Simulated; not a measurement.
# The substitutional impurity C_N in AlN (P6_3mc) at charge +1

How does the lattice of AlN (P6_3mc) respond to C_N at charge +1, and which states lie at the filling edge? The model is a cell of 72 host atoms with 1 N taken out and 1 C put in.

Program: an electronic-structure code. Level of theory: plane-wave PAW DFT, r2SCAN; relaxation and single points of a defect supercell at fixed charge in a uniform background. Results are calculated unless marked as measured.

Most raw output is cut from this account.

### 1. Set-up

The cell holds 72 atoms: 36 Al, 35 N and 1 C. Its edges and angles: a = 9.320 Å, b = 9.320 Å, c = 9.957 Å, α = 90.0°, β = 90.0°, γ = 120.0°. It derives from AlN (space group P6_3mc). Nearest the centre at fractional (0.556, 0.444, 0.440): C35 at 0.00 Å, Al26 at 1.89 Å, Al58 at 1.89 Å, Al34 at 1.89 Å, Al33 at 1.90 Å, N32 at 3.07 Å, N28 at 3.07 Å, N64 at 3.07 Å. The cell carries charge +1.

Screening for the image-charge correction: ε∞ = (4.48, 4.48, 4.71), ε0 = (8.13, 8.13, 9.66), from a response run on this crystal (DFPT, PBEsol) at that run's own cell.

The cell's shortest repeat is 9.3 Å.

Spin is on, and the cell's moment is fixed at 2 μB.

### 2. Relaxing the atoms, r2SCAN

Each atom starts 0.05 Å or so off its site in a random direction: a symmetric start keeps its symmetry, and would miss off-centre moves and Jahn–Teller distortions. Forces are taken at one point at (¼, ¼, ¼). The cell holds 1 electron fewer than the neutral one, with a uniform background that keeps it neutral on the whole. The moment is locked at 2 μB to get this spin state; other moments, where tried, are runs of their own.

Contents of qp1_M2.relax/input.yaml:

```yaml
crystal:
  lattice:
    - [9.32008818, 9.0e-08, 0.0]
    - [-4.66004417, 8.07143309, 0.0]
    - [0.0, 0.0, 9.95712071]
  atoms:
    - { symbol: Al, position: [0.22222222, 0.11111111, 0.24960226] }
    - { symbol: Al, position: [0.11111111, 0.22222222, 0.49960226] }
    - { symbol: "N", position: [0.22222222, 0.11111111, 0.44039774] }
    - { symbol: "N", position: [0.11111111, 0.22222222, 0.19039774] }
    - { symbol: Al, position: [0.22222222, 0.11111111, 0.74960226] }
    - { symbol: Al, position: [0.11111111, 0.22222222, 0.99960226] }
    - { symbol: "N", position: [0.22222222, 0.11111111, 0.94039774] }
    - { symbol: "N", position: [0.11111111, 0.22222222, 0.69039774] }
    - { symbol: Al, position: [0.22222222, 0.44444444, 0.24960226] }
    - { symbol: Al, position: [0.11111111, 0.55555556, 0.49960226] }
    - { symbol: "N", position: [0.22222222, 0.44444444, 0.44039774] }
    - { symbol: "N", position: [0.11111111, 0.55555556, 0.19039774] }
    - { symbol: Al, position: [0.22222222, 0.44444444, 0.74960226] }
    - { symbol: Al, position: [0.11111111, 0.55555556, 0.99960226] }
    - { symbol: "N", position: [0.22222222, 0.44444444, 0.94039774] }
    - { symbol: "N", position: [0.11111111, 0.55555556, 0.69039774] }
    - { symbol: Al, position: [0.22222222, 0.77777778, 0.24960226] }
    - { symbol: Al, position: [0.11111111, 0.88888889, 0.49960226] }
    - { symbol: "N", position: [0.22222222, 0.77777778, 0.44039774] }
    - { symbol: "N", position: [0.11111111, 0.88888889, 0.19039774] }
    - { symbol: Al, position: [0.22222222, 0.77777778, 0.74960226] }
    - { symbol: Al, position: [0.11111111, 0.88888889, 0.99960226] }
    - { symbol: "N", position: [0.22222222, 0.77777778, 0.94039774] }
    - { symbol: "N", position: [0.11111111, 0.88888889, 0.69039774] }
    - { symbol: Al, position: [0.55555556, 0.11111111, 0.24960226] }
    - { symbol: Al, position: [0.44444444, 0.22222222, 0.49960226] }
    - { symbol: "N", position: [0.55555556, 0.11111111, 0.44039774] }
    - { symbol: "N", position: [0.44444444, 0.22222222, 0.19039774] }
    - { symbol: Al, position: [0.55555556, 0.11111111, 0.74960226] }
    - { symbol: Al, position: [0.44444444, 0.22222222, 0.99960226] }
    - { symbol: "N", position: [0.55555556, 0.11111111, 0.94039774] }
    - { symbol: "N", position: [0.44444444, 0.22222222, 0.69039774] }
    - { symbol: Al, position: [0.55555556, 0.44444444, 0.24960226] }
    - { symbol: Al, position: [0.44444444, 0.55555556, 0.49960226] }
    - { symbol: C, position: [0.55555556, 0.44444444, 0.44039774] }
    - { symbol: "N", position: [0.44444444, 0.55555556, 0.19039774] }
    - { symbol: Al, position: [0.55555556, 0.44444444, 0.74960226] }
    - { symbol: Al, position: [0.44444444, 0.55555556, 0.99960226] }
    - { symbol: "N", position: [0.55555556, 0.44444444, 0.94039774] }
    - { symbol: "N", position: [0.44444444, 0.55555556, 0.69039774] }
    - { symbol: Al, position: [0.55555556, 0.77777778, 0.24960226] }
    - { symbol: Al, position: [0.44444444, 0.88888889, 0.49960226] }
    - { symbol: "N", position: [0.55555556, 0.77777778, 0.44039774] }
    - { symbol: "N", position: [0.44444444, 0.88888889, 0.19039774] }
    - { symbol: Al, position: [0.55555556, 0.77777778, 0.74960226] }
    - { symbol: Al, position: [0.44444444, 0.88888889, 0.99960226] }
    - { symbol: "N", position: [0.55555556, 0.77777778, 0.94039774] }
    - { symbol: "N", position: [0.44444444, 0.88888889, 0.69039774] }
    - { symbol: Al, position: [0.88888889, 0.11111111, 0.24960226] }
    - { symbol: Al, position: [0.77777778, 0.22222222, 0.49960226] }
    - { symbol: "N", position: [0.88888889, 0.11111111, 0.44039774] }
    - { symbol: "N", position: [0.77777778, 0.22222222, 0.19039774] }
    - { symbol: Al, position: [0.88888889, 0.11111111, 0.74960226] }
    - { symbol: Al, position: [0.77777778, 0.22222222, 0.99960226] }
    - { symbol: "N", position: [0.88888889, 0.11111111, 0.94039774] }
    - { symbol: "N", position: [0.77777778, 0.22222222, 0.69039774] }
    - { symbol: Al, position: [0.88888889, 0.44444444, 0.24960226] }
    - { symbol: Al, position: [0.77777778, 0.55555556, 0.49960226] }
    - { symbol: "N", position: [0.88888889, 0.44444444, 0.44039774] }
    - { symbol: "N", position: [0.77777778, 0.55555556, 0.19039774] }
    - { symbol: Al, position: [0.88888889, 0.44444444, 0.74960226] }
    - { symbol: Al, position: [0.77777778, 0.55555556, 0.99960226] }
    - { symbol: "N", position: [0.88888889, 0.44444444, 0.94039774] }
    - { symbol: "N", position: [0.77777778, 0.55555556, 0.69039774] }
    - { symbol: Al, position: [0.88888889, 0.77777778, 0.24960226] }
    - { symbol: Al, position: [0.77777778, 0.88888889, 0.49960226] }
    - { symbol: "N", position: [0.88888889, 0.77777778, 0.44039774] }
    - { symbol: "N", position: [0.77777778, 0.88888889, 0.19039774] }
    - { symbol: Al, position: [0.88888889, 0.77777778, 0.74960226] }
    - { symbol: Al, position: [0.77777778, 0.88888889, 0.99960226] }
    - { symbol: "N", position: [0.88888889, 0.77777778, 0.94039774] }
    - { symbol: "N", position: [0.77777778, 0.88888889, 0.69039774] }
  host:
    repeats: [3, 3, 2]
    atoms:
      - { symbol: Al, position: [0.66666667, 0.33333333, 0.49920451] }
      - { symbol: Al, position: [0.33333333, 0.66666667, 0.99920451] }
      - { symbol: "N", position: [0.66666667, 0.33333333, 0.88079549] }
      - { symbol: "N", position: [0.33333333, 0.66666667, 0.38079549] }
total_charge: 1
basis:
  ecutwfc: 500
  xc_grid: 2
hamiltonian:
  xc: r2scan
kpoints:
  mp_grid: { grid: [1, 1, 1], shift: [0.25, 0.25, 0.25] }
magnetization:
  spin_polarized: true
  initial_magnetization: 2
  spin_locking: { lock_magnetization: hard }
scf:
  occupations: { method: fixed }
  max_iter: 100
output:
  forces: true
  charged_corrections:
    epsilon: [4.48, 4.48, 4.71]
    static_epsilon: [8.13, 8.13, 9.66]
    defect_position: [0.555556, 0.444444, 0.440398]
relax:
  f_tol: 0.02
  max_steps: 80
  random_displacement: { amplitude: 0.05, seed: 5749 }
checkpoint:
  write: "../qp1_M2.relax.run"
  compress: false
  write_wavefunctions: true
  write_every: 100000
```

Launch:

```console
> dft run input.yaml --threads 4 --pin off --max-ram 7536MiB --backend cpu --events-out ev --progress --plain --runs-dir out
```

It took 3.8 min on 4 threads of Arm Neoverse V1, shared host; peak memory 2.7 GiB.

The steps of the relaxation:

| step | energy less that of the first step (eV) | largest force component (eV/Å) |
| --- | --- | --- |
| 1 | 0.0000 | 2.0030 |
| 2 | -1.5162 | 1.4981 |
| 3 | -2.0675 | 0.9934 |
| 4 | -2.1181 | 0.7658 |
| 5 | -2.1920 | 0.0853 |
| 6 | -2.1936 | 0.0242 |
| 7 | -2.1938 | 0.0123 |

The atoms that moved most (Å, from the sites as typed, ahead of the random displacement, the mean shift of all atoms taken out):

| atom | dx | dy | dz | length |
| --- | --- | --- | --- | --- |
| Al33 | 0.011 | -0.011 | -0.162 | 0.162 |
| Al58 | 0.086 | 0.102 | 0.028 | 0.136 |
| Al26 | -0.046 | -0.124 | 0.023 | 0.134 |
| Al34 | -0.107 | 0.059 | 0.043 | 0.129 |
| C35 | 0.052 | -0.023 | 0.043 | 0.072 |
| N67 | 0.008 | 0.046 | -0.008 | 0.048 |
| N3 | -0.036 | -0.029 | -0.010 | 0.047 |
| Al30 | 0.000 | -0.016 | -0.024 | 0.029 |

The largest force component ends at 0.0123 eV/Å, within the tolerance of 0.02 eV/Å. The energy fell by 2.19 eV, counted from the randomly displaced start.

Neighbours of C35 at the end:

| atom | distance (Å) |
| --- | --- |
| Al58 | 1.973 |
| Al26 | 1.980 |
| Al34 | 2.058 |
| Al33 | 2.105 |
| Al37 | 3.032 |
| N32 | 3.034 |
| N64 | 3.035 |
| N59 | 3.057 |
| N27 | 3.061 |
| N40 | 3.069 |
| N60 | 3.103 |
| N28 | 3.113 |

### 3. Levels and charges at this geometry

The relaxed structure is kept and the sampling changed to a 2×2×2 shifted mesh. This run also reports how far each state near the gap is spread, and the spin density at the nuclei.

The sampling is now a 2×2×2 shifted mesh.

Contents of qp1_M2.point/input.yaml:

```yaml
crystal:
  checkpoint: "../qp1_M2.relax.run"
  host: checkpoint
total_charge: 1
basis:
  ecutwfc: 500
  xc_grid: 2
hamiltonian:
  xc: r2scan
kpoints:
  mp_grid: { grid: [2, 2, 2], shift: [0.5, 0.5, 0.5] }
magnetization:
  spin_polarized: true
  initial_magnetization: 2
  spin_locking: { lock_magnetization: hard }
scf:
  occupations: { method: fermi_dirac, width: 0.01 }
  max_iter: 100
output:
  forces: true
  eigenvalues: true
  charged_corrections:
    epsilon: [4.48, 4.48, 4.71]
    static_epsilon: [8.13, 8.13, 9.66]
    defect_position: [0.555556, 0.444444, 0.440398]
  eigenstates: { localisation: true }
  populations: true
  efg: {}
checkpoint:
  read: "../qp1_M2.relax.run"
  write: "../qp1_M2.point.run"
  compress: false
  write_wavefunctions: false
  write_every: 100000
```

It took 3.3 min on 4 threads; peak memory 4.6 GiB.

Under r2SCAN at a 2×2×2 shifted mesh the largest force component on this structure is 0.06 eV/Å.

From eigenstates.tsv, first k-point; energies on the run's zero. The participation number counts the atoms that a state is spread over, of 72; bands count from 0.

| spin | band | energy (eV) | occupation | participation | largest share on | share |
| --- | --- | --- | --- | --- | --- | --- |
| down | 136 | 6.320 | 1.00 | 37.4 | N63 | 0.06 |
| down | 137 | 6.421 | 1.00 | 41.0 | N39 | 0.07 |
| down | 138 | 6.496 | 1.00 | 39.3 | N23 | 0.05 |
| down | 139 | 6.549 | 1.00 | 41.1 | N12 | 0.05 |
| down | 140 | 6.638 | 1.00 | 36.5 | N55 | 0.06 |
| down | 141 | 6.810 | 1.00 | 10.6 | C35 | 0.28 |
| down | 142 | 7.731 | 0.00 | 4.0 | C35 | 0.48 |
| down | 143 | 7.857 | 0.00 | 4.2 | C35 | 0.47 |
| down | 144 | 12.839 | 0.00 | 61.1 | Al10 | 0.03 |
| down | 145 | 12.911 | 0.00 | 68.9 | Al45 | 0.02 |
| down | 146 | 13.104 | 0.00 | 67.7 | N48 | 0.02 |
| up | 138 | 6.342 | 1.00 | 41.9 | C35 | 0.04 |
| up | 139 | 6.445 | 1.00 | 25.3 | C35 | 0.15 |
| up | 140 | 6.534 | 1.00 | 44.4 | C35 | 0.04 |
| up | 141 | 6.561 | 1.00 | 38.7 | C35 | 0.05 |
| up | 142 | 6.590 | 1.00 | 33.0 | C35 | 0.08 |
| up | 143 | 6.703 | 1.00 | 43.9 | C35 | 0.05 |
| up | 144 | 12.826 | 0.00 | 60.8 | Al10 | 0.03 |
| up | 145 | 12.893 | 0.00 | 68.8 | Al45 | 0.02 |
| up | 146 | 13.076 | 0.00 | 68.1 | N48 | 0.02 |
| up | 147 | 13.132 | 0.00 | 65.1 | Al42 | 0.03 |
| up | 148 | 13.190 | 0.00 | 65.2 | Al62 | 0.03 |

Under r2SCAN at the first k-point of a 2×2×2 shifted mesh, the highest filled state is spin down, spread over 11 of 72 atoms, and the lowest empty one, 0.92 eV above it, is spin down, spread over 4 of 72 atoms.

Löwdin populations of the atoms near the centre, and their excess over far atoms of the same element, which can also hold differences between inequivalent host sites (the log counts sites from 0):

| atom | distance from the centre (Å) | electrons | excess |
| --- | --- | --- | --- |
| C35 | 0.07 | 4.773 | - |
| Al34 | 2.01 | 1.857 | 0.018 |
| Al58 | 2.01 | 1.882 | 0.043 |
| Al26 | 2.02 | 1.880 | 0.041 |
| Al33 | 2.07 | 1.857 | 0.018 |
| N36 | 3.07 | 6.055 | -0.020 |
| N40 | 3.07 | 6.049 | -0.026 |
| Al37 | 3.07 | 1.833 | -0.007 |

The largest moments in the atoms' spheres: C35 0.77, N40 0.06, N36 0.06, N32 0.05, N60 0.05, N27 0.05 μB.

Isotropic hyperfine couplings from the contact spin densities (Fermi contact term with core polarisation, no dipolar part), the largest:

| atom | isotope | distance from the centre (Å) | contact spin density (e/Å³) | A (MHz) |
| --- | --- | --- | --- | --- |
| C35 | 13C | 0.07 | 0.537 | 44.7 |
| Al58 | 27Al | 2.01 | -0.236 | -20.4 |
| Al26 | 27Al | 2.02 | -0.214 | -18.5 |
| Al33 | 27Al | 2.07 | -0.0779 | -6.7 |
| Al34 | 27Al | 2.01 | 0.0680 | 5.9 |
| Al42 | 27Al | 4.78 | 0.0508 | 4.4 |
| Al10 | 27Al | 4.78 | 0.0462 | 4.0 |
| Al37 | 27Al | 3.07 | 0.0381 | 3.3 |
| N40 | 14N | 3.07 | 0.120 | 2.9 |
| N36 | 14N | 3.07 | 0.107 | 2.6 |

### 4. A variation

The first relaxation is repeated from another random start, with a change in its input.

Contents of qp1_M2.try0/input.yaml:

```yaml
crystal:
  lattice:
    - [9.32008818, 9.0e-08, 0.0]
    - [-4.66004417, 8.07143309, 0.0]
    - [0.0, 0.0, 9.95712071]
  atoms:
    - { symbol: Al, position: [0.22222222, 0.11111111, 0.24960226] }
    - { symbol: Al, position: [0.11111111, 0.22222222, 0.49960226] }
    - { symbol: "N", position: [0.22222222, 0.11111111, 0.44039774] }
    - { symbol: "N", position: [0.11111111, 0.22222222, 0.19039774] }
    - { symbol: Al, position: [0.22222222, 0.11111111, 0.74960226] }
    - { symbol: Al, position: [0.11111111, 0.22222222, 0.99960226] }
    - { symbol: "N", position: [0.22222222, 0.11111111, 0.94039774] }
    - { symbol: "N", position: [0.11111111, 0.22222222, 0.69039774] }
    - { symbol: Al, position: [0.22222222, 0.44444444, 0.24960226] }
    - { symbol: Al, position: [0.11111111, 0.55555556, 0.49960226] }
    - { symbol: "N", position: [0.22222222, 0.44444444, 0.44039774] }
    - { symbol: "N", position: [0.11111111, 0.55555556, 0.19039774] }
    - { symbol: Al, position: [0.22222222, 0.44444444, 0.74960226] }
    - { symbol: Al, position: [0.11111111, 0.55555556, 0.99960226] }
    - { symbol: "N", position: [0.22222222, 0.44444444, 0.94039774] }
    - { symbol: "N", position: [0.11111111, 0.55555556, 0.69039774] }
    - { symbol: Al, position: [0.22222222, 0.77777778, 0.24960226] }
    - { symbol: Al, position: [0.11111111, 0.88888889, 0.49960226] }
    - { symbol: "N", position: [0.22222222, 0.77777778, 0.44039774] }
    - { symbol: "N", position: [0.11111111, 0.88888889, 0.19039774] }
    - { symbol: Al, position: [0.22222222, 0.77777778, 0.74960226] }
    - { symbol: Al, position: [0.11111111, 0.88888889, 0.99960226] }
    - { symbol: "N", position: [0.22222222, 0.77777778, 0.94039774] }
    - { symbol: "N", position: [0.11111111, 0.88888889, 0.69039774] }
    - { symbol: Al, position: [0.55555556, 0.11111111, 0.24960226] }
    - { symbol: Al, position: [0.44444444, 0.22222222, 0.49960226] }
    - { symbol: "N", position: [0.55555556, 0.11111111, 0.44039774] }
    - { symbol: "N", position: [0.44444444, 0.22222222, 0.19039774] }
    - { symbol: Al, position: [0.55555556, 0.11111111, 0.74960226] }
    - { symbol: Al, position: [0.44444444, 0.22222222, 0.99960226] }
    - { symbol: "N", position: [0.55555556, 0.11111111, 0.94039774] }
    - { symbol: "N", position: [0.44444444, 0.22222222, 0.69039774] }
    - { symbol: Al, position: [0.55555556, 0.44444444, 0.24960226] }
    - { symbol: Al, position: [0.44444444, 0.55555556, 0.49960226] }
    - { symbol: C, position: [0.55555556, 0.44444444, 0.44039774] }
    - { symbol: "N", position: [0.44444444, 0.55555556, 0.19039774] }
    - { symbol: Al, position: [0.55555556, 0.44444444, 0.74960226] }
    - { symbol: Al, position: [0.44444444, 0.55555556, 0.99960226] }
    - { symbol: "N", position: [0.55555556, 0.44444444, 0.94039774] }
    - { symbol: "N", position: [0.44444444, 0.55555556, 0.69039774] }
    - { symbol: Al, position: [0.55555556, 0.77777778, 0.24960226] }
    - { symbol: Al, position: [0.44444444, 0.88888889, 0.49960226] }
    - { symbol: "N", position: [0.55555556, 0.77777778, 0.44039774] }
    - { symbol: "N", position: [0.44444444, 0.88888889, 0.19039774] }
    - { symbol: Al, position: [0.55555556, 0.77777778, 0.74960226] }
    - { symbol: Al, position: [0.44444444, 0.88888889, 0.99960226] }
    - { symbol: "N", position: [0.55555556, 0.77777778, 0.94039774] }
    - { symbol: "N", position: [0.44444444, 0.88888889, 0.69039774] }
    - { symbol: Al, position: [0.88888889, 0.11111111, 0.24960226] }
    - { symbol: Al, position: [0.77777778, 0.22222222, 0.49960226] }
    - { symbol: "N", position: [0.88888889, 0.11111111, 0.44039774] }
    - { symbol: "N", position: [0.77777778, 0.22222222, 0.19039774] }
    - { symbol: Al, position: [0.88888889, 0.11111111, 0.74960226] }
    - { symbol: Al, position: [0.77777778, 0.22222222, 0.99960226] }
    - { symbol: "N", position: [0.88888889, 0.11111111, 0.94039774] }
    - { symbol: "N", position: [0.77777778, 0.22222222, 0.69039774] }
    - { symbol: Al, position: [0.88888889, 0.44444444, 0.24960226] }
    - { symbol: Al, position: [0.77777778, 0.55555556, 0.49960226] }
    - { symbol: "N", position: [0.88888889, 0.44444444, 0.44039774] }
    - { symbol: "N", position: [0.77777778, 0.55555556, 0.19039774] }
    - { symbol: Al, position: [0.88888889, 0.44444444, 0.74960226] }
    - { symbol: Al, position: [0.77777778, 0.55555556, 0.99960226] }
    - { symbol: "N", position: [0.88888889, 0.44444444, 0.94039774] }
    - { symbol: "N", position: [0.77777778, 0.55555556, 0.69039774] }
    - { symbol: Al, position: [0.88888889, 0.77777778, 0.24960226] }
    - { symbol: Al, position: [0.77777778, 0.88888889, 0.49960226] }
    - { symbol: "N", position: [0.88888889, 0.77777778, 0.44039774] }
    - { symbol: "N", position: [0.77777778, 0.88888889, 0.19039774] }
    - { symbol: Al, position: [0.88888889, 0.77777778, 0.74960226] }
    - { symbol: Al, position: [0.77777778, 0.88888889, 0.99960226] }
    - { symbol: "N", position: [0.88888889, 0.77777778, 0.94039774] }
    - { symbol: "N", position: [0.77777778, 0.88888889, 0.69039774] }
  host:
    repeats: [3, 3, 2]
    atoms:
      - { symbol: Al, position: [0.66666667, 0.33333333, 0.49920451] }
      - { symbol: Al, position: [0.33333333, 0.66666667, 0.99920451] }
      - { symbol: "N", position: [0.66666667, 0.33333333, 0.88079549] }
      - { symbol: "N", position: [0.33333333, 0.66666667, 0.38079549] }
total_charge: 1
basis:
  ecutwfc: 500
  xc_grid: 2
hamiltonian:
  xc: r2scan
kpoints:
  mp_grid: { grid: [1, 1, 1], shift: [0.25, 0.25, 0.25] }
magnetization:
  spin_polarized: true
  initial_magnetization: 2
  spin_locking: { lock_magnetization: hard }
scf:
  occupations: { method: fixed }
  max_iter: 100
output:
  forces: true
  charged_corrections:
    epsilon: [4.48, 4.48, 4.71]
    static_epsilon: [8.13, 8.13, 9.66]
    defect_position: [0.555556, 0.444444, 0.440398]
relax:
  f_tol: 0.02
  max_steps: 40
  random_displacement: { amplitude: 0.05, seed: 5846 }
  constraints:
    - { sites: [5, 6, 9, 11, 13, 14, 15, 16, 17, 18, 19, 20, 21, 22, 23, 29, 30, 37, 38, 41, 43, 45, 46, 47, 48, 50, 52, 53, 54, 61, 62, 69, 70], fix: xyz }
```

It took 4.6 min on 4 threads; peak memory 2.4 GiB; 18 min of CPU time.

The run converged with other settings, drawn as a test and not checked for convergence; the results below rest on the first set.

What was changed: neighbours alone relax (within 4.5 A).

Its energy stands 0.025 eV above that of the sound run.

From the caveats of place-levels on the r2SCAN run of this state at a 2×2×2 shifted mesh, each cut to its opening words:

- charge +1 (2 μB): flagged: stability check not made

### 5. Outcome

```yaml
charge: +1
total_moment: 2.00 μB, locked in the input
energy_gained_in_the_first_finished_relaxation_of_this_state_as_set_up: 2.19 eV, from the randomly displaced start
largest_displacement_from_the_ideal_sites: 0.16 Å
neighbours_of_c35: Al 1.97, Al 1.98, Al 2.06, Al 2.11, Al 3.03, N 3.03, N 3.04, N 3.06, N 3.06, N 3.07 Å
correction_by_place_levels_image_charge_and_alignment_r2scan: 0.24 eV
move_of_c35_off_its_site: 0.07 Å
highest_filled_state_at_the_first_k_point: spin down, spread over 11 of 72 atoms
lowest_empty_state_at_the_first_k_point: 0.92 eV above it, spin down, spread over 4 of 72 atoms
largest_moment_in_an_atom_s_sphere: 0.77 μB on C35
largest_contact_hyperfine_coupling: 45 MHz (13C, C35)
```

What this shows: At charge +1 the cell relaxes by 2.19 eV from its start (a figure that depends in part on that start) in its first finished relaxation; after the last one (r2SCAN) atoms stand up to 0.16 Å from the ideal sites; at the first k-point the highest filled state is spread over 11 of 72 atoms and the lowest empty one lies 0.92 eV above it. place-levels (r2SCAN) holds charge +1 at 2 μB (lowest) and 0 μB (0.45 eV over the lowest), and puts (+1/0) at 0.21 eV above the valence top, with a gap of 4.88 eV. The energy fell by 2.194 eV from the randomly displaced start; against the sites as typed, Al33 ends farthest off, by 0.16 Å, once the mean shift is taken out. Against a neutral run at the same places, place-levels reads the difference in charge as narrow (0.85 Å where it is widest against the cell, wide from 1.40 Å); the carrier so read can be that of either run. Limits: r2SCAN makes the gap too small and tends to spread out bound carriers.

[Logs are printed without paths, hosts, clocks, repeated set-up lines and the standing remarks that a program may print on its own settings, such as how far it seeks lower states.]

[Hosts, paths, dates, database ids (printed as entryN), source tags and the programs' standing remarks are cut or masked in the printed files.]

[A defect's name tells the site on which it was built; relaxed atoms can leave that site.]

[For some hosts the program warned that the k-mesh of the response run may be too coarse for force constants and the static dielectric constant; such warnings are not shown here.]
